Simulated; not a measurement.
# Formation energy and levels of the substitutional impurity Ta_Al in AlN (F-43m)

Charge states of Ta_Al in AlN (F-43m), set against the band edges. Model: a cell of 54 host atoms with 1 Al taken out and 1 Ta put in.

Program: an electronic-structure code. Level of theory: place-levels on r2SCAN runs: charge-transition levels and formation energies with image-charge correction and potential alignment at the atomic sites; PAW set soft_1. Results are calculated unless marked as measured.

## (1) Set-up

The cell holds 54 atoms: 26 Al, 27 N and 1 Ta. Its edges and angles: a = 9.269 Å, b = 9.269 Å, c = 9.269 Å, α = 60.0°, β = 60.0°, γ = 60.0°. It derives from AlN (space group F-43m). Nearest the centre at fractional (0.333, 0.667, 0.667): Ta35 at 0.00 Å, N34 at 1.89 Å, N30 at 1.89 Å, N18 at 1.89 Å, N36 at 1.89 Å, Al23 at 3.09 Å, Al31 at 3.09 Å, Al5 at 3.09 Å.

As a file:

```xyz
54
Lattice="0.0000 6.5542 6.5542 6.5542 0.0000 6.5542 6.5542 6.5542 0.0000" Properties=species:S:1:pos:R:3 pbc="T T T"
Al    0.0000    0.0000    0.0000
N     1.0924    1.0924    1.0924
Al    2.1847    2.1847    0.0000
N     3.2771    3.2771    1.0924
Al    4.3695    4.3695    0.0000
N     5.4618    5.4618    1.0924
Al    2.1847    0.0000    2.1847
N     3.2771    1.0924    3.2771
Al    4.3695    2.1847    2.1847
N     5.4618    3.2771    3.2771
Al    6.5542    4.3695    2.1847
N     7.6466    5.4618    3.2771
Al    4.3695    0.0000    4.3695
N     5.4618    1.0924    5.4618
Al    6.5542    2.1847    4.3695
N     7.6466    3.2771    5.4618
Al    8.7389    4.3695    4.3695
N     9.8313    5.4618    5.4618
Al    0.0000    2.1847    2.1847
N     1.0924    3.2771    3.2771
Al    2.1847    4.3695    2.1847
N     3.2771    5.4618    3.2771
Al    4.3695    6.5542    2.1847
N     5.4618    7.6466    3.2771
Al    2.1847    2.1847    4.3695
N     3.2771    3.2771    5.4618
Al    4.3695    4.3695    4.3695
N     5.4618    5.4618    5.4618
Al    6.5542    6.5542    4.3695
N     7.6466    7.6466    5.4618
Al    4.3695    2.1847    6.5542
N     5.4618    3.2771    7.6466
Al    6.5542    4.3695    6.5542
N     7.6466    5.4618    7.6466
Ta    8.7389    6.5542    6.5542
N     9.8313    7.6466    7.6466
Al    0.0000    4.3695    4.3695
N     1.0924    5.4618    5.4618
Al    2.1847    6.5542    4.3695
N     3.2771    7.6466    5.4618
Al    4.3695    8.7389    4.3695
N     5.4618    9.8313    5.4618
Al    2.1847    4.3695    6.5542
N     3.2771    5.4618    7.6466
Al    4.3695    6.5542    6.5542
N     5.4618    7.6466    7.6466
Al    6.5542    8.7389    6.5542
N     7.6466    9.8313    7.6466
Al    4.3695    4.3695    8.7389
N     5.4618    5.4618    9.8313
Al    6.5542    6.5542    8.7389
N     7.6466    7.6466    9.8313
Al    8.7389    8.7389    8.7389
N     9.8313    9.8313    9.8313
```

Screening for the image-charge correction: ε∞ = 4.64, ε0 = 8.51, computed on the host (DFPT, PBEsol, on the r2SCAN cell), and a cell off the functional's own equilibrium shifts the ionic part.

The cell's shortest repeat is 9.3 Å.

## (2) Charge states

Levels follow from differences of total energies between charge states, each relaxed by itself.

Random displacements of about 0.05 Å break the site symmetry at the start, so that the relaxation can reach a distorted minimum if there is one. Forces are taken at one point at (¼, ¼, ¼). The cell holds 1 electron more than the neutral one, with a uniform background that keeps it neutral on the whole. The electron count is odd, so at least one spin is unpaired; this run locks the moment at 1 μB.

The sampling was tested on the host first: at the k-points planned (1x1x1 shifted 0.25 0.25 0.25) its energy lies 0.045 eV an atom from the dense-mesh value, so the final energies take a denser sampling.

One of the inputs; charge, spin and start change from state to state.

Input file qm1_M1.relax/input.yaml:

```yaml
crystal:
  lattice:
    - [0.0, 2.18472995, 2.18472995]
    - [2.18472995, 0.0, 2.18472995]
    - [2.18472995, 2.18472995, 0.0]
  atoms:
    - { symbol: Al, position: [0.0, 0.0, 0.0] }
    - { symbol: "N", position: [0.25, 0.25, 0.25] }
  supercell: [3, 3, 3]
  defects: [{ substitution: { at: 34, symbol: Ta } }]
total_charge: -1
basis:
  ecutwfc: 500
  xc_grid: 2
hamiltonian:
  xc: r2scan
  pseudopotentials: { kind: paw, paw: { folder: soft_1 } }
kpoints:
  mp_grid: { grid: [1, 1, 1], shift: [0.25, 0.25, 0.25] }
magnetization:
  spin_polarized: true
  initial_magnetization: 1
  spin_locking: { lock_magnetization: hard }
scf:
  occupations: { method: fixed }
  max_iter: 60
output:
  forces: true
  charged_corrections: { epsilon: 4.64, static_epsilon: 8.51 }
relax:
  f_tol: 0.02
  max_steps: 80
  random_displacement: { amplitude: 0.05, seed: 9311 }
checkpoint:
  write: "../qm1_M1.relax.run"
  compress: false
  write_wavefunctions: true
  write_every: 100000
```

The run is started by

```sh
$ dft run input.yaml --threads 4 --pin off --max-ram 7536MiB --backend cpu --events-out ev --progress --plain --runs-dir out
```

Defect states can disperse in a cell of this size, so the energy is taken again at a 2×2×2 shifted mesh, on the relaxed structure.

The run of this state that the levels use, under r2SCAN:

Input file qm1_M1.point/input.yaml:

```yaml
crystal:
  checkpoint: "../qm1_M1.relax.run"
  host: checkpoint
total_charge: -1
basis:
  ecutwfc: 500
  xc_grid: 2
hamiltonian:
  xc: r2scan
  pseudopotentials: { kind: paw, paw: { folder: soft_1 } }
kpoints:
  mp_grid: { grid: [2, 2, 2], shift: [0.5, 0.5, 0.5] }
magnetization:
  spin_polarized: true
  initial_magnetization: 1
  spin_locking: { lock_magnetization: hard }
scf:
  occupations: { method: fermi_dirac, width: 0.01 }
  max_iter: 60
output:
  forces: true
  eigenvalues: true
  charged_corrections:
    epsilon: 4.64
    static_epsilon: 8.51
    defect_position: [0.333333, 0.666667, 0.666667]
  eigenstates: { localisation: true }
  populations: true
  efg: {}
checkpoint:
  read: "../qm1_M1.relax.run"
  write: "../qm1_M1.point.run"
  compress: false
  write_wavefunctions: false
  write_every: 100000
```

Relaxations under r2SCAN at one point at (¼, ¼, ¼); times on 4 threads of Arm Neoverse V1, shared host:

| charge | moment (μB) | occupations | outcome | steps | largest displacement against the far atoms (Å) | time |
| --- | --- | --- | --- | --- | --- | --- |
| −1 | 1 | fixed | converged | 11 | 0.27 | 4.4 min |
| 0 | 0 | fixed | converged | 7 | 0.30 | 64 s |
| +1 | 1 | fixed | converged | 7 | 0.18 | 2.4 min |
| +2 | 0 | fixed | converged | 6 | 0.07 | 56 s |

Single points under r2SCAN at a 2×2×2 shifted mesh; times on 4 threads of Arm Neoverse V1, shared host:

| charge | moment (μB) | occupations | outcome | time |
| --- | --- | --- | --- | --- |
| −1 | 1 | fermi-dirac | converged | 2 min |
| 0 | 0 | fermi-dirac | converged | 51 s |
| +1 | 1 | fermi-dirac | converged | 2.1 min |
| +2 | 0 | fermi-dirac | converged | 49 s |

Distances (Å) from Ta35 to the nearest atoms after relaxation with r2SCAN:

| charge | moment (μB) | 1. | 2. | 3. | 4. | 5. | 6. |
| --- | --- | --- | --- | --- | --- | --- | --- |
| −1 | 1 | N 1.91 | N 2.11 | N 2.12 | N 2.12 | Al 2.92 | Al 2.93 |
| 0 | 0 | N 1.92 | N 1.93 | N 2.13 | N 2.13 | Al 2.94 | Al 2.95 |
| +1 | 1 | N 1.93 | N 1.94 | N 2.04 | N 2.04 | Al 3.04 | Al 3.04 |
| +2 | 0 | N 1.93 | N 1.93 | N 1.93 | N 1.94 | Al 3.14 | Al 3.14 |

## (3) Levels against the band edges, r2SCAN

A charged cell interacts with its images and the background, and its potential has another zero than the host's. place-levels removes the first by a point-charge model, screened by the static dielectric constant since the ions have relaxed around the charge, and the second by comparing potentials at atoms far from the defect.

The host is a run of the defect-free crystal in the same cutoffs, grids and k-points, so that basis and sampling errors cancel in part in the differences. The host is run in a cell of 2 atoms on a matching mesh. Its band edges are searched through the zone by a band path, so the gap is smaller than, or equal to, that on the mesh. Chemical potentials are energies per atom of Al (fcc) and Ta (bcc), run with the same functional and cutoff.

Input file levels.point.yaml:

```yaml
host:
  run: host.point.run
states: [qm1_M1.point.run, q0.point.run, qp1_M1.point.run, qp2.point.run]
geometry_from:
  qm1_M1.point.run: qm1_M1.relax.run
  q0.point.run: q0.relax.run
  qp1_M1.point.run: qp1_M1.relax.run
  qp2.point.run: qp2.relax.run
  host.point.run: host.relax.run
chemical_potentials:
  Al:
    energy: -540.418346
    dataset: <sha256 of the dataset>
  Ta:
    energy: -9945.170238
    dataset: "<sha256 of the dataset>"
epsilon: 4.64
static_epsilon: 8.51
vertical:
  - { from: qm1_M1.point.run, to: qm1_M1.point_neutral.run }
  - { from: qp1_M1.point.run, to: qp1_M1.point_neutral.run }
  - { from: qp2.point.run, to: qp2.point_neutral.run }
```

The run is started by

```sh
$ dft place-levels levels.point.yaml -- --threads 4 --pin off --max-ram 7536MiB
```

Numbers of over 12 decimals in the logs are rounded to 6 here.

Log:

```text
[... repeated set-up lines and file paths are left out, and long positions are rounded to six places ...]
(+2/+1) 3.009 eV above the valence edge, 0.909 eV under the conduction edge
(+1/0) 3.640 eV above the valence edge, 0.279 eV under the conduction edge
(0/-1) 3.922 eV above the valence edge, in the conduction band
formation energy of charge +2: -1.780 eV with the Fermi level at the valence edge
formation energy of charge +1: +1.228 eV with the Fermi level at the valence edge
formation energy of charge 0: +4.868 eV with the Fermi level at the valence edge
formation energy of charge -1: +8.790 eV with the Fermi level at the valence edge
vertical -1 to 0: no energy, since no alignment is typed
  the change from vertical[0].from (qm1_M1.point.run) to vertical[0].to (qm1_M1.point_neutral.run): by its potential at epsilon 4.64 it stands at 0.277 0.697 0.695, with an rms radius of about 2.1 Å (1.0 1.3 1.3 Å across the planes of the cell's vectors); [...]
vertical +1 to 0: no energy, since no alignment is typed
  the change from vertical[1].from (qp1_M1.point.run) to vertical[1].to (qp1_M1.point_neutral.run): by its spins about the atoms it stands at 0.346 0.660 0.659, with an rms radius of about 2.4 Å (1.1 1.5 1.5 Å across the planes of the cell's vectors); [...]
vertical +2 to 0: no energy, since no alignment is typed
  the change from vertical[2].from (qp2.point.run) to vertical[2].to (qp2.point_neutral.run): by its potential at epsilon 4.64 it stands at 0.354 0.687 0.688, with an rms radius of about 3.3 Å (1.9 1.9 1.9 Å across the planes of the cell's vectors); [...]
  edges by r2scan, gap 3.918 eV; the host is sampled to repeats of 18.54 Å
  the defect's cells are sampled to repeats of 18.54 Å, like sampling
  charge +2: -34487.7680 eV with its correction of +1.971 eV, at epsilon 8.51, aligned at sites: +0.3934 eV, mean over 19 atomic sites at or beyond 4.63 Å from the host's site at [0.3332, 0.6666, 0.6666] by the defect at [0.3333, 0.6667, 0.6667], with [...]
  charge +1: -34478.0583 eV with its correction of +0.714 eV, at epsilon 8.51, aligned at sites: +0.4182 eV, mean over 19 atomic sites at or beyond 4.63 Å from the host's site at [0.3332, 0.6666, 0.6666] by the defect at [0.3333, 0.6667, 0.6667], with [...]
  charge 0: +0.000 eV for its dipole among its images, +0.000 omitted
  charge -1: -34457.0956 eV with its correction of -0.230 eV, at epsilon 8.51, aligned at sites: +0.5254 eV, mean over 19 atomic sites at or beyond 4.63 Å from the host's site at [0.3332, 0.6666, 0.6666] by the defect at [0.3333, 0.6667, 0.6667], with [...]
  of states[3] (qp2.point.run): it parts from the run at its places by a charge that spreads by about 1.9 Å along one vector (1.3 Å or more is wide), by its potential at epsilon 4.64, taken for that of held ions (one typed too small widens it), where the cell [...]
  of states[2] (qp1_M1.point.run): it parts from the run at its places by a charge that spreads by about 1.5 Å along one vector (1.3 Å or more is wide), by the spins about the atoms, where the cell does not tell a trapped carrier from a band state. [...]
  of states[1] (q0.point.run): its alignment with the host at atomic sites is doubtful: the mean over the far sites moves by +0.0644 eV from their farther parts to their nearer, more than 0.05 eV. [...]
  of states[0] (qm1_M1.point.run): its alignment with the host at atomic sites is doubtful: the mean over the far sites moves by +0.1518 eV from their farther parts to their nearer, more than 0.05 eV. [...]
  of vertical[0].from (qm1_M1.point.run): stability_check_not_made
  of vertical[1].from (qp1_M1.point.run): stability_check_not_made; [...]
  of vertical[2].from (qp2.point.run): it parts from the run at its places by a charge that spreads by about 1.9 Å along one vector (1.3 Å or more is wide), by its potential at epsilon 4.64, taken for that of held ions (one typed too small widens it), where [...]
  vertical[2].to (qp2.point_neutral.run): levels filled in part (TS 0.007 eV): its energy is of no whole electron's
```

Run time: 0.45 s. Hardware: 4 threads of Arm Neoverse V1, shared host.

Levels between the charges placed, in eV above the valence top:

|  | gap (eV) | (+2/+1) | (+1/0) | (0/−1) |
| --- | --- | --- | --- | --- |
| r2SCAN | 3.92 | 3.01 | 3.64 | 3.92 |

Corrections by state:

| charge | moment (μB) | image terms and alignment (eV) | band filling (eV) | ε used | over the lowest of its charge, as the program ranks them, band filling apart (eV) |
| --- | --- | --- | --- | --- | --- |
| +2 | 0.0 | 1.971 | - | 8.51 | 0.000 |
| +1 | 1.0 | 0.714 | - | 8.51 | 0.000 |
| 0 | 0.0 | 0.000 | - | - | 0.000 |
| −1 | 1.0 | -0.230 | - | 8.51 | 0.000 |

The charged structures listed were also run neutral, and place-levels reads from each pair, by the potential or the spins, how wide the charge is by which they differ; that can be the carrier of either run.

| charge | rms radius (Å) | spread where it is widest against the cell (Å) | wide from (Å) | reading |
| --- | --- | --- | --- | --- |
| +2 | 3.3 | 1.92 | 1.31 | wide |
| +1 | 2.4 | 1.47 | 1.31 | wide |
| −1 | 2.1 | 1.26 | 1.31 | narrow |

The neutral runs of these pairs need not share the spin of the lowest neutral state, and very wide values only mean spread over the cell.

From the program's caveats on the states, each cut to its opening words:

- charge +2: it parts from the run at its places by a charge that spreads by about 1.9 Å along one vector (1.3 Å or more is wide), by its potential at epsilon 4.64, taken [...]
- charge +2: its alignment with the host at atomic sites is doubtful: the mean over the far sites moves by -0.1249 eV from their farther parts to their nearer, more than [...]
- charge +1 (1 μB): it parts from the run at its places by a charge that spreads by about 1.5 Å along one vector (1.3 Å or more is wide), by the spins about the atoms, where the [...]
- charge +1 (1 μB), −1 (1 μB): flagged: stability check not made
- charge 0: its alignment with the host at atomic sites is doubtful: the mean over the far sites moves by +0.0644 eV from their farther parts to their nearer, more than [...]
- charge 0: its displacements don't fall off away from the defect: farther atoms stand 0.016 Å off the host's places
- charge −1 (1 μB): its alignment with the host at atomic sites is doubtful: the mean over the far sites moves by +0.1518 eV from their farther parts to their nearer, more than [...]

The host's formation energy from the elements is -1.603 eV per atom; it sets how far the chemical potentials can move.

Limit set by the element alone; other compounds of these elements are not counted. Chemical potentials from the elements' reference states: Al 0.00 eV, N -3.21 eV, Ta 0.00 eV. Formation energies (Al-rich), with the Fermi level at the valence top and at the conduction bottom (gap 3.92 eV):

| charge | at valence top (eV) | at conduction bottom (eV) | correction included (eV) |
| --- | --- | --- | --- |
| +2 | -1.78 | 6.06 | 1.97 |
| +1 | 1.23 | 5.15 | 0.71 |
| 0 | 4.87 | 4.87 | 0.00 |
| −1 | 8.79 | 4.87 | -0.23 |

```tsv
Fermi level (eV)	lowest formation energy (eV)
0.00	-1.78
0.36	-1.07
0.71	-0.36
1.07	0.35
1.42	1.07
1.78	1.78
2.14	2.50
2.49	3.21
2.85	3.92
3.21	4.43
3.56	4.79
3.92	4.87
```

Limit set by the element alone; other compounds of these elements are not counted. Chemical potentials from the elements' reference states: N 0.00 eV, Al -3.21 eV, Ta 0.00 eV. Formation energies (N-rich), with the Fermi level at the valence top and at the conduction bottom (gap 3.92 eV):

| charge | at valence top (eV) | at conduction bottom (eV) | correction included (eV) |
| --- | --- | --- | --- |
| +2 | -4.99 | 2.85 | 1.97 |
| +1 | -1.98 | 1.94 | 0.71 |
| 0 | 1.66 | 1.66 | 0.00 |
| −1 | 5.58 | 1.67 | -0.23 |

Fermi level (eV), lowest formation energy (eV) and a bar from the least value:
```
     0.00      -4.99 
     0.36      -4.27 ###
     0.71      -3.56 ######
     1.07      -2.85 ##########
     1.42      -2.14 #############
     1.78      -1.43 ################
     2.14      -0.71 ###################
     2.49       0.00 #######################
     2.85       0.72 ##########################
     3.21       1.23 ############################
     3.56       1.59 ##############################
     3.92       1.66 ##############################
```

## (4) The same at the relaxations' own k-points

The relaxations' own energies give the levels at their sampling, for comparison.

Input file levels.relax_mesh.yaml:

```yaml
host:
  run: host.relax.run
states: [qm1_M1.relax.run, q0.relax.run, qp1_M1.relax.run, qp2.relax.run]
chemical_potentials:
  Al:
    energy: -540.418346
    dataset: <sha256 of the dataset>
  Ta:
    energy: -9945.170238
    dataset: "<sha256 of the dataset>"
```

The run is started by

```sh
$ dft place-levels levels.relax_mesh.yaml -- --threads 4 --pin off --max-ram 7536MiB
```

Log:

```text
(+2/+1) 2.931 eV above the valence edge, 0.939 eV under the conduction edge
(+1/0) 3.484 eV above the valence edge, 0.386 eV under the conduction edge
(0/-1) 4.162 eV above the valence edge, in the conduction band
formation energy of charge +2: -2.020 eV with the Fermi level at the valence edge
formation energy of charge +1: +0.912 eV with the Fermi level at the valence edge
formation energy of charge 0: +4.396 eV with the Fermi level at the valence edge
formation energy of charge -1: +8.557 eV with the Fermi level at the valence edge
  edges by r2scan, gap 3.870 eV; the host is sampled to repeats of 9.27 Å
[... the lines on each state left out ...]
```

Wall time 0.13 s (4 threads).

Levels between neighbouring charges, in eV above the valence top:

|  | gap (eV) | (+2/+1) | (+1/0) | (0/−1) |
| --- | --- | --- | --- | --- |
| one point at (¼, ¼, ¼) | 3.87 | 2.93 | 3.48 | 4.16 |
| a 2×2×2 shifted mesh | 3.92 | 3.01 | 3.64 | 3.92 |

Going from one point at (¼, ¼, ¼) to a 2×2×2 shifted mesh moves the levels that carry no band-filling term by up to 0.24 eV and formation energies against the elements by up to 0.47 eV.

## (5) What came out

```
gap of the host                                                          : 3.92 eV (r2SCAN)
level (plus 2/plus 1)                                                    : 3.01 eV above the valence top
level (plus 1/0)                                                         : 3.64 eV above the valence top
level (0/minus 1)                                                        : 3.92 eV above the valence top, at the conduction bottom
lowest of the charges placed, just above the valence top (0.02 eV)       : +2
lowest of the charges placed, just below the conduction bottom (0.02 eV) : 0
lowest formation energy at mid-gap of the charges run, Al-rich           : 2.14 eV
lowest formation energy at mid-gap of the charges run, N-rich            : -1.07 eV
```

In words: Of the charges placed (−1, 0, +1 and +2), the lowest changes at 3.01 eV (+2/+1) and 3.64 eV (+1/0) above the valence top, in a gap of 3.92 eV. (+2/+1) and (+1/0) lie nearer to a band edge than the share of the finite-size correction in them (1.26 and 0.71 eV), and that correction holds for a localised charge alone. (0/−1) lies 0.00 eV from a band edge, less than the doubt on such levels. Charges above +2 were not placed, so these runs say nothing of levels that involve them. States placed: +2 at 0 μB; +1 at 1 μB; 0 at 0 μB; −1 at 1 μB. Other spin states or structures, where not listed, weren't placed. Corrections reach 2.0 eV, so the cell is small for these charges and their levels are rough. Ta is taken at its element; compounds, which aren't counted here, bound the chemical potentials and would shift these formation energies. Going from one point at (¼, ¼, ¼) to a 2×2×2 shifted mesh moves the levels that carry no band-filling term by up to 0.24 eV and formation energies against the elements by up to 0.47 eV. The program doubts the alignment of potentials for at least one state, a sign that the cell is small. Limits: r2SCAN makes the gap too small and tends to spread out bound carriers; where a gas molecule sets a chemical potential or the host's formation energy, its binding is uncorrected; spin–orbit coupling, which can matter with heavy atoms, is left out; force components of up to 0.50 eV/Å remain in a run at the final settings.

[Logs are printed without paths, hosts, clocks, repeated set-up lines and the standing remarks that a program may print on its own settings, such as how far it seeks lower states.]

[Hosts, paths, dates, database ids (printed as entryN), source tags and the programs' standing remarks are cut or masked in the printed files.]

[Where a table of states has a column of steps, it counts the stored structures, which are thinned; the runs took as many ionic steps or more.]

[A defect's name tells the site on which it was built; relaxed atoms can leave that site.]

[For some hosts the program warned that the k-mesh of the response run may be too coarse for force constants and the static dielectric constant; such warnings are not shown here.]
